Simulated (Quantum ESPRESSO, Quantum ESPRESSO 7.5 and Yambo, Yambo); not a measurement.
# Quasiparticle gap of Te2Mo (2H monolayer) in Yambo

Wanted: ground state, empty states, screening and self-energy for Te2Mo (2H monolayer).

Program: Quantum ESPRESSO 7.5 and Yambo 5.3.0. Level of theory: PBE and many-body steps on it, plane waves. Results are calculated unless marked as measured.

**Experimental background.**

- Gap 1.352 ± 0.003 eV: free-particle direct gap at K; magneto-absorption of Rydberg excitons; 4 K; monolayer (exfoliated monolayer encapsulated in hBN; kappa assumed 4.4) (“Revealing exciton masses and dielectric properties of monolayer semiconductors with high magnetic fields”, 2019, pmc:6744484).

- Gap 1.175 eV: optical gap, A:1s exciton energy at zero field; optical transmission; 4 K; monolayer (exfoliated monolayer encapsulated in hBN) (“Revealing exciton masses and dielectric properties of monolayer semiconductors with high magnetic fields”, 2019, pmc:6744484).

- Gap 1.9 eV: quasiparticle gap from dI/dV spectrum; scanning tunneling spectroscopy; 9 K; monolayer (MBE-grown monolayer on HOPG, 1H domain) on HOPG (“Electronic Janus lattice and kagome-like bands in coloring-triangular MoTe2 monolayers”, 2023, pmc:10562484).

- Gap 1.1 eV: direct optical gap (A exciton) from PL; photoluminescence; 300 K; monolayer (exfoliated monolayer on 90 nm SiO2/Si) on SiO2/Si (“Direct versus indirect band gap emission and exciton-exciton annihilation in atomically thin molybdenum ditelluride (MoTe2)”, 2016, arxiv:1602.03071).

This is a report of a sequence of runs, with most program output left out.

## Step 1: The starting structure

The cell holds 3 atoms: 1 Mo and 2 Te. Its edges and angles: a = 3.560 Å, b = 3.560 Å, c = 17.000 Å, α = 90.0°, β = 90.0°, γ = 120.0°. Vacuum lies along c.

The structure was relaxed with PBE. The runs that relaxed it are not among those shown. Spin-orbit coupling is left out unless a step names it.

## Step 2: Ground state

This step: Quantum ESPRESSO 7.5; DFT, PBE, plane waves, norm-conserving pseudopotentials.

The ground-state density comes first.

Contents of pw.in:

```
&control
  calculation = 'scf'
  prefix = 'x'
  outdir = 'o'
  pseudo_dir = 'pseudo'
/
&system
  ibrav = 0
  nat = 3
  ntyp = 2
  ecutwfc = 88.0
  nbnd = 36
  force_symmorphic = .true.
/
&electrons
  conv_thr = 1e-10
  electron_maxstep = 80
  mixing_beta = 0.5
/
ATOMIC_SPECIES
  Mo 95.95 Mo.upf
  Te 127.6 Te.upf
CELL_PARAMETERS angstrom
  3.5599694128 0.0000000003 0.0000000000
  -1.7799847067 3.0830239480 0.0000000000
  0.0000000000 0.0000000000 17.0000000000
ATOMIC_POSITIONS crystal
  Mo 0.3333333333 0.6666666667 0.5000000000
  Te 0.6666666667 0.3333333333 0.6065206655
  Te 0.6666666667 0.3333333333 0.3934793345
K_POINTS automatic
  12 12 1 0 0 0
```

The run is started by

```
OMP_NUM_THREADS=1 mpirun -n 8 pw.x -nk 8 -in pw.in > pw.out
```

It took 41 s on 8 MPI ranks of Arm Neoverse V2, shared host; peak memory 1.5 GiB.

This step gave:

* total energy: -17178.5869 eV
* gap: 1.071 eV
* k of the valence top: 0.3333, 0.3333, 0
* k of the conduction bottom: 0.3333, 0.3333, 0
* least direct gap: 1.071 eV

The gap is direct, at (0.333, 0.333, 0.000).

## Step 3: Bands along the symmetry lines

Levels along a band path, at the cheap level, show where the edges lie and whether the meshes to come will hold them.

Contents of pw.in:

```
&control
  calculation = 'bands'
  prefix = 'x'
  outdir = 'o'
  pseudo_dir = 'pseudo'
/
&system
  ibrav = 0
  nat = 3
  ntyp = 2
  ecutwfc = 88.0
  nbnd = 37
  force_symmorphic = .true.
/
&electrons
  conv_thr = 1e-9
  electron_maxstep = 80
  diago_full_acc = .true.
  diago_thr_init = 5e-6
/
ATOMIC_SPECIES
  Mo 95.95 Mo.upf
  Te 127.6 Te.upf
CELL_PARAMETERS angstrom
  3.5599694128 0.0000000003 0.0000000000
  -1.7799847067 3.0830239480 0.0000000000
  0.0000000000 0.0000000000 17.0000000000
ATOMIC_POSITIONS crystal
  Mo 0.3333333333 0.6666666667 0.5000000000
  Te 0.6666666667 0.3333333333 0.6065206655
  Te 0.6666666667 0.3333333333 0.3934793345
K_POINTS crystal
  25
  0.00000000 0.00000000 0.00000000 1
  0.06250000 0.00000000 0.00000000 1
  0.12500000 0.00000000 0.00000000 1
  0.18750000 0.00000000 0.00000000 1
  0.25000000 0.00000000 0.00000000 1
  0.31250000 0.00000000 0.00000000 1
  0.37500000 0.00000000 0.00000000 1
  0.43750000 0.00000000 0.00000000 1
  0.50000000 0.00000000 0.00000000 1
  0.47916667 0.04166667 0.00000000 1
  0.45833333 0.08333333 0.00000000 1
  0.43750000 0.12500000 0.00000000 1
  0.41666666 0.16666666 0.00000000 1
  0.39583333 0.20833333 0.00000000 1
  0.37500000 0.25000000 0.00000000 1
  0.35416666 0.29166666 0.00000000 1
  0.33333333 0.33333333 0.00000000 1
  0.29166666 0.29166666 0.00000000 1
  0.25000000 0.25000000 0.00000000 1
  0.20833333 0.20833333 0.00000000 1
  0.16666666 0.16666666 0.00000000 1
  0.12500000 0.12500000 0.00000000 1
  0.08333333 0.08333333 0.00000000 1
  0.04166667 0.04166667 0.00000000 1
  0.00000000 0.00000000 0.00000000 1
```

It took 9.2 s on 8 MPI ranks; peak memory 1.2 GiB; 73 s of CPU time.

Numbers from this step:

| Quantity | Value |
| --- | --- |
| gap | 1.071 eV |
| k of the valence top | 0.3333, 0.3333, 0 |
| k of the conduction bottom | 0.3333, 0.3333, 0 |
| least direct gap | 1.071 eV |

The gap is 1.071 eV, as in the run before at this level.

Electronic bands along the path, in eV, zero at the top of the highest filled band:

```csv
point,band 28,band 29,band 30,band 31,band 32,band 33,band 34,band 35
Γ,-1.63,-0.87,-0.87,-0.45,3.02,3.02,3.28,3.28
halfway,-1.66,-1.15,-1.02,-0.77,1.49,2.12,2.19,3.44
M,-2.26,-1.63,-0.73,-0.32,1.38,1.71,3.24,3.61
halfway,-2.64,-2.08,-1.61,-0.19,1.36,1.97,2.41,3.61
K,-2.91,-2.90,-1.73,0.00,1.07,1.87,2.48,3.97
halfway,-2.44,-1.46,-0.83,-0.57,1.30,1.80,1.94,3.39
Γ,-1.63,-0.87,-0.87,-0.45,3.02,3.02,3.28,3.28
```

## Step 4: Empty states on the mesh, 6×6×1 mesh, 118 bands

The sums over transitions need many empty states on a uniform mesh; this step solves for them.

Contents of pw.in:

```
&control
  calculation = 'nscf'
  prefix = 'x'
  outdir = 'o'
  pseudo_dir = 'pseudo'
/
&system
  ibrav = 0
  nat = 3
  ntyp = 2
  ecutwfc = 88.0
  nbnd = 118
  force_symmorphic = .true.
/
&electrons
  conv_thr = 1e-9
  electron_maxstep = 80
  diago_full_acc = .true.
  diago_thr_init = 5e-6
/
ATOMIC_SPECIES
  Mo 95.95 Mo.upf
  Te 127.6 Te.upf
CELL_PARAMETERS angstrom
  3.5599694128 0.0000000003 0.0000000000
  -1.7799847067 3.0830239480 0.0000000000
  0.0000000000 0.0000000000 17.0000000000
ATOMIC_POSITIONS crystal
  Mo 0.3333333333 0.6666666667 0.5000000000
  Te 0.6666666667 0.3333333333 0.6065206655
  Te 0.6666666667 0.3333333333 0.3934793345
K_POINTS automatic
  6 6 1 0 0 0
```

The run is started by

```
OMP_NUM_THREADS=1 mpirun -n 8 pw.x -nk 4 -in pw.in > pw.out
```

It took 26 s on 8 MPI ranks; peak memory 1.2 GiB; 3.5 min of CPU time.

This step gave:

* gap: 1.071 eV
* k of the valence top: 0.3333, 0.3333, 0
* k of the conduction bottom: 0.3333, 0.3333, 0
* least direct gap: 1.071 eV
* k points computed: 7
* lowest point of the top converged band, above the valence top: 32.00 eV

On this mesh the gap is 1.071 eV.

## Step 5: Conversion and set-up

This step: Yambo 5.3.0; conversion and set-up on PBE, plane waves, norm-conserving pseudopotentials.

The states are converted to the many-body program's format and the q mesh is built.

The run is started by

```
(cd o/x.save; p2y > p2y.log; mv SAVE ../..); yambo > setup.log
```

## Step 6: Screening and self-energy, 6×6×1 mesh, 118 bands, screening to 108.8 eV

Now the one-shot GW correction: screening in the RPA, then the self-energy of the levels asked for.

This step: G0W0 on PBE, plane waves, norm-conserving pseudopotentials.

Contents of gw1.in:

```
HF_and_locXC
gw0
dyson
ppa
em1d
rim_cut
rim_w
RandQpts= 3000000
RandGvec= 100 RL
CUTGeo= "slab z"
RandGvecW= 9 RL
EXXRLvcs= 88 Ry
VXCRLvcs= 352 Ry
Chimod= "HARTREE"
% BndsRnXp
 1 | 118 |
%
NGsBlkXp= 8 Ry
% LongDrXp
 1 | 1 | 0 |
%
% GbndRnge
 1 | 118 |
%
DysSolver= "n"
ExtendOut
PPAPntXp= 27.21138 eV
% QPkrange
 7 | 7 | 30 | 33 |
 1 | 1 | 30 | 33 |
%
```

The run is started by

```
OMP_NUM_THREADS=2 mpirun -n 4 yambo -F gw1.in -J gw1 -C gw1 > gw1.log
```

This step gave:

| Quantity | Value |
| --- | --- |
| G0W0 gap on the points computed | 1.747 eV |
| starting gap on the mesh | 1.071 eV |
| k of the valence top | 0.3333, 0.3333, 0 |
| k of the conduction bottom | 0.3333, 0.3333, 0 |
| least direct G0W0 gap on the computed points | 1.747 eV |
| Z at the valence top | 0.7210 |
| Z at the conduction bottom | 0.7147 |

The gap on the mesh goes from 1.07 eV to 1.75 eV, a correction of +0.68 eV.

Limits: finite bands, cutoff and mesh; no spin-orbit coupling. v1 is the top filled band, c1 the lowest empty one. Levels before and after the correction, in eV, zero at the valence-band top of each column:

```csv
,conduction bottom,valence top
Kohn-Sham,1.07,0.00
G0W0,1.75,0.00
```

```csv
,level,energy (eV)
Kohn-Sham,(0.333 0.333 0) v2,-1.727
Kohn-Sham,(0.333 0.333 0) v1,0.000
Kohn-Sham,(0.333 0.333 0) c1,1.071
Kohn-Sham,(0.333 0.333 0) c2,1.871
G0W0,(0.333 0.333 0) v2,-2.124
G0W0,(0.333 0.333 0) v1,0.000
G0W0,(0.333 0.333 0) c1,1.747
G0W0,(0.333 0.333 0) c2,2.435
```

## Step 7: Where the time went

Times are wall times on the hardware named with each run, good to a factor of about two.

```csv
step,time,memory (GiB)
ground state,41 s,1.5
bands along the symmetry lines,9.2 s,1.2
empty states on the mesh,26 s,1.2
```

## Step 8: Results

| Quantity | Value |
| --- | --- |
| PBE gap | 1.07 eV, direct |
| G0W0 gap on the mesh | 1.75 eV |
| GW settings | 6×6×1 mesh, 118 bands, screening to 108.8 eV, Godby-Needs plasmon pole |
| known limits | not at the basis limit; no spin-orbit coupling |

G0W0 moves the gap on the mesh from 1.07 eV to 1.75 eV (+0.68 eV), with Z of 0.72 and 0.71 at the edges. Only 2 of the mesh's irreducible points were corrected, so a valley elsewhere could overtake. The dearest step here is «screening and self-energy». Against experiment, by G0W0@PBE: the direct gap of 1.75 eV lies +0.39 eV from the measured 1.352 ± 0.003 eV (electronic, 4 K, encapsulated, 2019); the direct gap of 1.75 eV lies +0.57 eV from the measured 1.175 eV (exciton, 4 K, encapsulated, 2019); the gap of 1.75 eV lies −0.15 eV from the measured 1.9 eV (electronic, 9 K, on HOPG, 2023); the direct gap of 1.75 eV lies +0.65 eV from the measured 1.1 eV (exciton, 300 K, on SiO2/Si, 2016). An exciton line or allowed optical edge lies below the quasiparticle gap by the binding energy; a forbidden edge can push the onset above it. The computed sheet is free-standing; a substrate or cover screens it further and lowers both gap and binding, while the exciton line moves little. The calculation has static nuclei and no excitons; a measured gap holds zero-point and thermal motion, which mostly lowers it. With atoms this heavy the missing spin-orbit coupling can matter too. Bands and cutoff are finite, so the gap is not at the basis limit. The miss can reach some tenths of an eV and take either sign; the mesh is an error of its own. In the G0W0 run levels were corrected at 2 k points alone, so a gap called «on the mesh» is the least over those, and an edge elsewhere would be missed.

[Paths, hosts, dates, memory and timing lines, banners, echoed tables and standing remarks are left out of the program output.]

[Logs are printed without paths, hosts, clocks, repeated set-up lines and the standing remarks that a program may print on its own settings, such as how far it seeks lower states.]

[Runs of the session that timed out or met a known fault of the program may be left out.]

[Hosts, paths, dates, database ids (printed as entryN), source tags and the programs' standing remarks are cut or masked in the printed files.]
